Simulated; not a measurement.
# YbP: parallel and opposed starts

A self-consistent run ends on one state, which hangs on the start. Several orders of YbP are therefore started and their energies compared.

Calculated with an electronic-structure code; PBEsol with U = 6 eV on Yb f; plane-wave spin-polarised DFT, collinear, default PAW files, self-consistent single point.

## Step 1: Starting point

It takes space group Fm-3m (No. 225, cubic). The conventional cell has a = 5.551 Å, b = 5.551 Å, c = 5.551 Å, α = 90.00°, β = 90.00°, γ = 90.00°. Nearest to Yb lie 6 P at 2.78 Å. Nearest to P lie 6 Yb at 2.78 Å. Farther neighbours are not listed.

Coordinates:

```cif
data_structure
_symmetry_space_group_name_H-M 'Fm-3m'
_symmetry_Int_Tables_number 225
_cell_length_a 5.5515
_cell_length_b 5.5515
_cell_length_c 5.5515
_cell_angle_alpha 90.000
_cell_angle_beta 90.000
_cell_angle_gamma 90.000
_cell_volume 171.09
loop_
_atom_site_label
_atom_site_type_symbol
_atom_site_symmetry_multiplicity
_atom_site_Wyckoff_symbol
_atom_site_fract_x
_atom_site_fract_y
_atom_site_fract_z
_atom_site_occupancy
Yb1 Yb 4 b 0.50000 0.00000 0.00000 1
P1 P 4 a 0.00000 0.00000 0.00000 1
```

## Step 2: Run 1 (ferro +)

A self-consistent run from these starting moments shows which magnetic state they lead to.

All moments start parallel, the simplest order.

Input file input.yaml:

```yaml
crystal:
  lattice:
    - [0.0, 2.77575, 2.77575]
    - [2.77575, 0.0, 2.77575]
    - [2.77575, 2.77575, 0.0]
  atoms:
    - { symbol: Yb, position: [0.5, 0.5, 0.5], spin: 1.0 }
    - { symbol: P, position: [0.0, 0.0, 0.0] }
magnetization:
  spin_polarized: true
kpoints:
  mp_grid: { grid: [14, 14, 14] }
hamiltonian:
  xc: pbesol
  hubbard: { sites: [{ species: Yb, l: f, u_eff: 6.0 }] }
scf:
  occupations: { method: fermi_dirac, width: 0.1 }
checkpoint:
  write: ground.run
  compress: false
  write_wavefunctions: false
  write_every: 100000
```

Launch:

```console
$ dft run input.yaml --threads 4 --pin off --max-ram 8192MiB --backend cpu --events-out ev --progress --plain --runs-dir out
```

Numbers of over 12 decimals in the logs are rounded to 6 here.

Output:

```text
Yb: projections on atomic orbitals take those of the free atom [Kr 4d10] 4f14 5s2 5p6 5d0 6s2, of charge +0.00 (hamiltonian.pseudopotentials.projection_atoms); the dataset's partial waves leave at most 1.5e-4 of an orbital's norm unspanned inside its sphere
P: projections on atomic orbitals take those of the free atom [Ne] 3s2 3p3, of charge +0.00 (hamiltonian.pseudopotentials.projection_atoms); the dataset's partial waves leave at most 1.0e-7 of an orbital's norm unspanned inside its sphere
Engine: dft, aarch64-unknown-linux-gnu
Pseudopotentials: kind: paw
Pseudopotential: Yb, paw, valence charge 24, recommended cutoff 420 eV (normal), Yb.paw
Pseudopotential: P, paw, valence charge 5, recommended cutoff 420 eV (normal), P.paw
Functional definition: PBEsol
  exchange = pbesol_x
  correlation = pbesol_c
Crystal: 2 atoms, lattice volume = 42.773 Å³
Basis set: ecut = 420 eV, 869 PW (Γ)
Bands: 21, of which v1, the nominal top of the filled ones, is band 15 counted from 1 (14 counted from 0)
Symmetry: 48 space group operations
Space group: Fm-3m (ITA 225), of the structure as read, at distance tolerance 3.5e-5 Å
Magnetic group: BNS 225.116 (UNI 1618), of the structure as read, at distance tolerance 3.5e-5 Å
k-points: 104 of 2744
Non-local potential: Yb, projectors of the file, l = 0: 3, l = 1: 2, l = 2: 2, l = 3: 3
Non-local potential: P, projectors of the file, l = 0: 2, l = 1: 2, l = 2: 2
PAW form: soft (Blöchl's): semilocal exchange-correlation on the pseudo side does not see the compensation charge
PAW frozen core: Yb, regenerated for the run's functional, and the local potential with it (the file was generated under x = pbe(κ = 0.804, μ = 0.219515), c = pbe(β = 0.066725))
PAW frozen core: P, regenerated for the run's functional, and the local potential with it (the file was generated under x = pbe(κ = 0.804, μ = 0.219515), c = pbe(β = 0.066725))
PAW one-centre angular grid: Yb, 590 points (default); XC on 64 Gauss nodes
PAW one-centre angular grid: P, 110 points (default); XC on 64 Gauss nodes
Initial density: superposition of atomic densities (chi_scale 0.1, normalization cell)
Initial wavefunctions: pseudopotential atomic-orbital guess
Functional: x = pbesol(κ = 0.804, μ = 0.123457), c = pbesol(β = 0.046)
iter 1 solved again at ethr=2.17e-3 eV; its pass at ethr=3.10e-3 eV (dr2=6.29e-1 eV) is discarded
SCF iter   1: F=—  HF=-14417.976781 eV  |F-HF|=—  |Δ(HF+E_count)|=         —  Δρ=5.30e-2 (↑5.30e-2 ↓4.49e-2)  dr2=4.69e0  dr2_m=7.57e-3  M=0.933 μB ∫|m|=0.933 μB  β_m=0.30  ethr=2.17e-3  ⟨swp⟩=1.1  Hψ=27975  notcnv=0
preconditioner: auto → Kerker (q_TF=auto, 2.557 Å⁻¹)  [metal: Δε(μ)=0.009 eV  Ē_g=12.649 eV  σ=0.100 eV  W_gap=0.02  n_scr=14 (ndim 8)  ℏωp=29.5 eV  f_vac=0.000  D(μ)=0.90/eV (n_scr^D=0)]
spin=Collinear: Kerker preconditioning applied to the charge; magnetization (m = ρ↑ − ρ↓) channel mixes plain (no charge-response kernel on spin).
SCF iter   2: F=—  HF=-14417.880772 eV  |F-HF|=—  |Δ(HF+E_count)|=   9.60e-2  Δρ=2.87e-2 (↑2.87e-2 ↓2.10e-2)  dr2=1.57e0  dr2_m=9.17e-3  M=0.902 μB ∫|m|=0.902 μB  β_m=0.37  ethr=2.17e-3  ⟨swp⟩=2.9  Hψ=9532  notcnv=0
SCF iter   3: F=—  HF=-14417.847121 eV  |F-HF|=—  |Δ(HF+E_count)|=   3.37e-2  Δρ=2.52e-2 (↑1.92e-2 ↓2.52e-2)  dr2=1.14e0  dr2_m=4.70e-3  M=0.978 μB ∫|m|=0.982 μB  β_m=0.31  ethr=2.17e-3  ⟨swp⟩=1.5  Hψ=6258  notcnv=0
SCF iter   4: F=—  HF=-14417.842047 eV  |F-HF|=—  |Δ(HF+E_count)|=   5.07e-3  Δρ=1.02e-2 (↑5.25e-3 ↓1.02e-2)  dr2=1.33e-1  dr2_m=5.50e-3  M=1.001 μB ∫|m|=1.014 μB  β_m=0.54  ethr=2.17e-3  ⟨swp⟩=2.7  Hψ=9105  notcnv=0
SCF iter   5: F=—  HF=-14417.827103 eV  |F-HF|=—  |Δ(HF+E_count)|=   1.49e-2  Δρ=2.93e-3 (↑2.39e-3 ↓2.93e-3)  dr2=9.66e-3  dr2_m=3.60e-4  M=0.988 μB ∫|m|=1.000 μB  β_m=0.77  ethr=4.59e-4  ⟨swp⟩=2.9  Hψ=10952  notcnv=0
SCF iter   6: F=—  HF=-14417.867606 eV  |F-HF|=—  |Δ(HF+E_count)|=   4.05e-2  Δρ=6.08e-3 (↑1.17e-3 ↓6.08e-3)  dr2=1.24e-2  dr2_m=3.75e-3  M=0.949 μB ∫|m|=0.958 μB  β_m=0.77  ethr=3.33e-5  ⟨swp⟩=2.0  Hψ=7403  notcnv=0
SCF iter   7: F=—  HF=-14417.900150 eV  |F-HF|=—  |Δ(HF+E_count)|=   3.25e-2  Δρ=1.17e-3 (↑5.06e-4 ↓1.17e-3)  dr2=1.05e-3  dr2_m=1.53e-4  M=0.924 μB ∫|m|=0.928 μB  β_m=0.89  ethr=3.33e-5  ⟨swp⟩=2.1  Hψ=7886  notcnv=0  defer=1
SCF iter   8: F=—  HF=-14417.908141 eV  |F-HF|=—  |Δ(HF+E_count)|=   7.99e-3  Δρ=2.37e-3 (↑3.10e-4 ↓2.37e-3)  dr2=2.17e-3  dr2_m=6.37e-4  M=0.913 μB ∫|m|=0.917 μB  β_m=0.74  ethr=3.63e-6  ⟨swp⟩=2.0  Hψ=7617  notcnv=0
SCF iter   9: F=—  HF=-14417.912055 eV  |F-HF|=—  |Δ(HF+E_count)|=   3.91e-3  Δρ=1.07e-3 (↑1.57e-4 ↓1.07e-3)  dr2=4.84e-4  dr2_m=1.28e-4  M=0.909 μB ∫|m|=0.912 μB  β_m=0.87  ethr=3.63e-6  ⟨swp⟩=2.0  Hψ=7503  notcnv=1
[...]
Initial density: handed on by an earlier stage of this run
iter 1 solved again at ethr=2.08e-7 eV; its pass at ethr=3.45e-6 eV (dr2=6.03e-5 eV) is discarded
SCF iter   1: F=—  HF=-14418.041073 eV  |F-HF|=—  |Δ(HF+E_count)|=         —  Δρ=9.59e-4 (↑9.59e-4 ↓6.50e-4)  dr2=1.09e-3  dr2_m=9.85e-6  M=-0.000 μB ∫|m|=0.000 μB  ethr=2.08e-7  ⟨swp⟩=1.6  Hψ=38859  notcnv=0
iteration 1: the SCF starts in the orbital order of the open f shells that the search before it chose, by its bands or by converging an SCF in each of two, with that order's moments; the next order that was found lies 61 meV higher
preconditioner: auto → Kerker (q_TF=auto, 2.557 Å⁻¹)  [metal: Δε(μ)=0.021 eV  Ē_g=12.529 eV  σ=0.100 eV  W_gap=0.05  n_scr=14 (ndim 8)  ℏωp=29.5 eV  f_vac=0.000  D(μ)=1.79/eV (n_scr^D=14)]
spin=Collinear: Kerker preconditioning applied to the charge; magnetization (m = ρ↑ − ρ↓) channel mixes plain (no charge-response kernel on spin).
SCF iter   2: F=—  HF=-14418.048145 eV  |F-HF|=—  |Δ(HF+E_count)|=   7.07e-3  Δρ=4.91e-3 (↑4.91e-3 ↓4.90e-3)  dr2=3.93e-2  dr2_m=1.47e-8  M=-0.000 μB ∫|m|=0.000 μB  β_m=0.30  ethr=2.08e-7  ⟨swp⟩=4.2  Hψ=12575  notcnv=0
SCF iter   3: F=—  HF=-14418.047828 eV  |F-HF|=—  |Δ(HF+E_count)|=   3.17e-4  Δρ=4.56e-3 (↑4.55e-3 ↓4.56e-3)  dr2=2.84e-2  dr2_m=6.24e-9  M=-0.000 μB ∫|m|=0.000 μB  β_m=0.21  ethr=2.08e-7  ⟨swp⟩=5.1  Hψ=14719  notcnv=0  defer=10
SCF iter   4: F=—  HF=-14418.041124 eV  |F-HF|=—  |Δ(HF+E_count)|=   6.70e-3  Δρ=2.98e-4 (↑2.98e-4 ↓2.98e-4)  dr2=3.27e-4  dr2_m=7.89e-9  M=-0.000 μB ∫|m|=0.000 μB  β_m=0.47  ethr=2.08e-7  ⟨swp⟩=4.2  Hψ=13373  notcnv=0  defer=10
SCF iter   5: F=—  HF=-14418.041319 eV  |F-HF|=—  |Δ(HF+E_count)|=   1.95e-4  Δρ=1.36e-3 (↑1.36e-3 ↓1.36e-3)  dr2=2.81e-3  dr2_m=9.21e-10  M=-0.000 μB ∫|m|=0.000 μB  β_m=0.74  ethr=2.08e-7  ⟨swp⟩=3.3  Hψ=9230  notcnv=0  defer=2  recentre
SCF iter   6: F=—  HF=-14418.041013 eV  |F-HF|=—  |Δ(HF+E_count)|=   3.06e-4  Δρ=1.40e-4 (↑1.36e-4 ↓1.40e-4)  dr2=2.16e-5  dr2_m=2.38e-9  M=-0.000 μB ∫|m|=0.000 μB  β_m=0.87  ethr=2.08e-7  ⟨swp⟩=3.1  Hψ=8495  notcnv=0
SCF iter   7: F=—  HF=-14418.041002 eV  |F-HF|=—  |Δ(HF+E_count)|=   1.05e-5  Δρ=3.02e-5 (↑2.90e-5 ↓3.02e-5)  dr2=2.22e-6  dr2_m=4.67e-10  M=-0.000 μB ∫|m|=0.000 μB  β_m=0.83  ethr=7.46e-8  ⟨swp⟩=2.1  Hψ=6428  notcnv=0
SCF iter   8: F=—  HF=-14418.041001 eV  |F-HF|=—  |Δ(HF+E_count)|=   1.75e-6  Δρ=5.79e-6 (↑5.79e-6 ↓5.61e-6)  dr2=1.21e-7  dr2_m=7.23e-11  M=-0.000 μB ∫|m|=0.000 μB  β_m=0.92  ethr=7.64e-9  ⟨swp⟩=2.3  Hψ=7480  notcnv=0
SCF iter   9: F=-14418.041001 eV  HF=-14418.041001 eV  |F-HF|=1.87e-9  |Δ(HF+E_count)|=   7.23e-8  Δρ=1.11e-6 (↑9.28e-7 ↓1.11e-6)  dr2=1.49e-9  dr2_m=8.65e-12  M=-0.000 μB ∫|m|=0.000 μB  ethr=3.45e-10  ⟨swp⟩=8.1  Hψ=19506  notcnv=0
SCF 1 converged in 9 iterations: F = -14418.041001 eV  dr2 = 1.49e-9
  greatest PAW one-centre occupation: 0.997 electrons in one spin orbital (limit 2), on the Yb atom at site 0 (counted from 0), in its partial waves of l = 0
SCF converged after 30 iterations (21 of them in the search for the orbital order of the open f shells)
Stability not told: four more passes, on both sides of the state, did not bear out a value that the check read (what they give back stands 5.4e-1 off what the trial steps together say and has a step dependence of 1.8e-4, where 9.0e-2 is allowed for the two together; they point to 8.7e-1, and to 3.3e-1 with those two taken off, where more than the noise floor of 1.8e-4 is asked); the value that it reports is 5.4e-1: no lower mode is shown, and none is ruled out
Magnetization: -0.0000 μB (14.5000 up, 14.5000 down)
Absolute magnetization: 0.0000 μB (∫|ρ↑−ρ↓|, with the PAW one-centre terms)
Spin contamination: 0.0000 ħ² per cell (⟨S²⟩ above its minimum at these occupations)
Per-site moments (μB) at R_I (Å): [(-1.4390286853560589e-6, 1.144997), (-1.985665412515704e-6, 1.144997)]
Free energy (F): -14418.041001 eV
Harris-Foulkes:  -14418.041001 eV  (|F-HF|=1.87e-9)
Internal energy: -14417.980314 eV  (E = F + TS)
E sigma→0 (E₀):  -14418.010657 eV
Entropy (-TS):   -0.060686 eV (-30.343 meV/atom)
Fermi energy:    10.884850 eV
--- Per-component energies (eV) ---
  E_band       = 45.917925
  E_kinetic    = 431.885044
  E_local      = -6244.433244  (includes V_loc(G=0)·N_el)
  E_nonlocal   = 585.051155
  E_hartree    = 2736.026282
  E_xc         = -225.945743
  E_vxc        = -267.272144  (∫ρ·V_xc dr)
  E_hubbard    = 0.673838  (on-site DFT+U / exact-exchange correction)
  E_vhub       = -39.962964  (the Hubbard potential's part of the band-sum identity)
  E_paw        = -7789.571586  (= ΣΔE_a)
  E_vpaw       = 108.597313  (= ΣTr[D̂ρ^β])
  E_aug_tail   = 0.000005  (compensation charges beyond the density's cutoff)
  E_ewald      = -3912.841356
  E_core_change = 1.175290  (= ΣΔE_core)
  E_smearing   = -0.060686  (= −TS)
  E_closure    = 0.000000  (closes the sum)
  Σ components = -14418.041001   (vs F -14418.041001, Δ=0.00e0)
--- Band table (eV; the first three rows and the last of 208) ---
  k-point 0 ↑: bands = [... 11 lower, 9.8034, 12.5483, 12.5483, 12.5483, 14.2288, 14.2288, 14.2288, 15.2538, ... 2 higher]
  k-point 1 ↑: bands = [... 11 lower, 9.8036, 12.0824, 12.2853, 12.2853, 14.3740, 14.3740, 14.3983, 15.5753, ... 2 higher]
  k-point 2 ↑: bands = [... 11 lower, 9.8042, 11.2291, 11.7575, 11.7575, 14.5842, 14.7096, 14.7096, 16.3698, ... 2 higher]
  k-point 103 ↓: bands = [... 11 lower, 9.8217, 9.8564, 9.9349, 10.1904, 15.0201, 16.3649, 16.4170, 18.8350, ... 2 higher]
Occupation matrices written to <dir>
```

The job ended after 99 s (4 threads of Arm Neoverse N1, shared host; peak memory 0.6 GiB; 5.9 min of CPU time).

The site moment vanishes on all atoms.

The run ends non-magnetic by the rule used here (no moment over 0.15 μB; the largest is 0.000).

## Step 3: Order 2, typed as antiferro q=(0,1/2,1/2) +−

Wavevectors q are in fractions of the reciprocal vectors of the first cell as typed.

Now an order with opposed moments, at the same cutoff and smearing.

This order needs a doubled cell of 4 atoms.

input.yaml, the sections that differ from step 2:

```yaml
crystal:
  lattice:
    - [0.0, 2.77575, 2.77575]
    - [5.5515, 0.0, 5.5515]
    - [5.5515, 2.77575, 2.77575]
  atoms:
    - { symbol: Yb, position: [0.5, 0.0, 0.5], spin: 1.0 }
    - { symbol: Yb, position: [0.5, 0.5, 0.5], spin: -1.0 }
    - { symbol: P, position: [0.0, 0.0, 0.0] }
    - { symbol: P, position: [0.0, 0.5, 0.0] }
kpoints:
  mp_grid: { grid: [14, 7, 14] }
# magnetization, hamiltonian, scf, checkpoint: as in step 2
```

Output:

```text
[...]
Crystal: 4 atoms, lattice volume = 85.546 Å³
Basis set: ecut = 420 eV, 1715 PW (Γ)
Bands: 38, of which v1, the nominal top of the filled ones, is band 29 counted from 1 (28 counted from 0)
Symmetry: 16 space group operations
[...]
k-points: 144 of 1372
[...]
Starting magnetic order: antiferromagnet; a translation exchanges its spin sublattices: spin-degenerate at every k-point
[...]
SCF iter  12: F=-28836.082002 eV  HF=-28836.082002 eV  |F-HF|=3.53e-10  |Δ(HF+E_count)|=   1.31e-9  Δρ=4.64e-7 (↑4.00e-7 ↓4.64e-7)  dr2=5.66e-10  dr2_m=1.12e-12  M=0.000 μB ∫|m|=0.000 μB  ethr=1.86e-11  ⟨swp⟩=1.3  Hψ=28740  notcnv=0
SCF 1 converged in 12 iterations: F = -28836.082002 eV  dr2 = 5.66e-10
[...]
SCF converged after 34 iterations (22 of them in the search for the orbital order of the open f shells)
[...]
an eigenvalue changed by more than its tolerance at an iteration that met the thresholds in force, so the SCF went on 1 time: the last check found none over its tolerance
Magnetization: 0.0000 μB (29.0000 up, 29.0000 down)
Absolute magnetization: 0.0000 μB (∫|ρ↑−ρ↓|, with the PAW one-centre terms)
[...]
Per-site moments (μB) at R_I (Å): [(-2.4254596825637956e-7, 1.144997), (3.439710771637044e-7, 1.144996875), (1.9518426031957243e-7, 1.144996875), (-6.128134058057734e-8, 1.144997)]
Free energy (F): -28836.082002 eV
[...]
Internal energy: -28835.960629 eV  (E = F + TS)
E sigma→0 (E₀):  -28836.021316 eV
Entropy (-TS):   -0.121373 eV (-30.343 meV/atom)
Fermi energy:    10.884841 eV
[...]
--- Band table (eV; the first three rows and the last of 288) ---
  k-point 0 ↑: bands = [... 25 lower, 11.4140, 11.4140, 11.8390, 12.5483, 12.5483, 12.5483, 14.2288, 14.2288, ... 5 higher]
  k-point 1 ↑: bands = [... 25 lower, 10.9612, 11.3333, 12.0824, 12.2853, 12.2853, 12.2907, 14.3740, 14.3740, ... 5 higher]
  k-point 2 ↑: bands = [... 25 lower, 10.4363, 11.1201, 11.2291, 11.7574, 11.7574, 12.9373, 14.5842, 14.7096, ... 5 higher]
  k-point 143 ↓: bands = [... 25 lower, 9.8564, 9.9349, 9.9349, 10.1904, 10.1904, 15.0201, 15.0201, 16.3649, ... 5 higher]
Occupation matrices written to <dir>
```

It took 8.1 min on 4 threads; peak memory 1.2 GiB; 31 min of CPU time.

The site moment vanishes on all atoms.

The run ends non-magnetic by the rule used here (no moment over 0.15 μB; the largest is 0.000).

## Step 4: Outcome

```yaml
lowest_state_found: non-magnetic
starts_that_kept_a_moment: 0 of 2
```

None of the 2 starts keeps a moment, so these runs find no magnetism at this level; orders in larger cells may still exist. The runs' energies spread over under 0.001 meV an atom.

To bear in mind: Only free energies at a smearing of 0.1 eV are compared; with states at the Fermi level the differences shift at zero width. Only 1 distinct end states were reached, which is no proof of the ground state: further patterns and wavevectors are not in the ranking. The cell is a database entry; whether it is the phase that this substance takes at low temperature was not checked, so the results belong to this structure alone. Compounds of Ce, Sm and Yb can be of mixed valence; a U then imposes a local moment that the real crystal need not have.

[Logs and program files are shortened in this print: banners, set-up blocks, solver, clock and traceback lines can be left out without a mark of their own.]

[Logs are printed without paths, hosts, clocks, repeated set-up lines and the standing remarks that a program may print on its own settings, such as how far it seeks lower states.]

[Hosts, paths, dates, database ids (printed as entryN), source tags and the programs' standing remarks are cut or masked in the printed files.]

[Where a cell is said to come from a database of computed structures, the database is the Materials Project.]
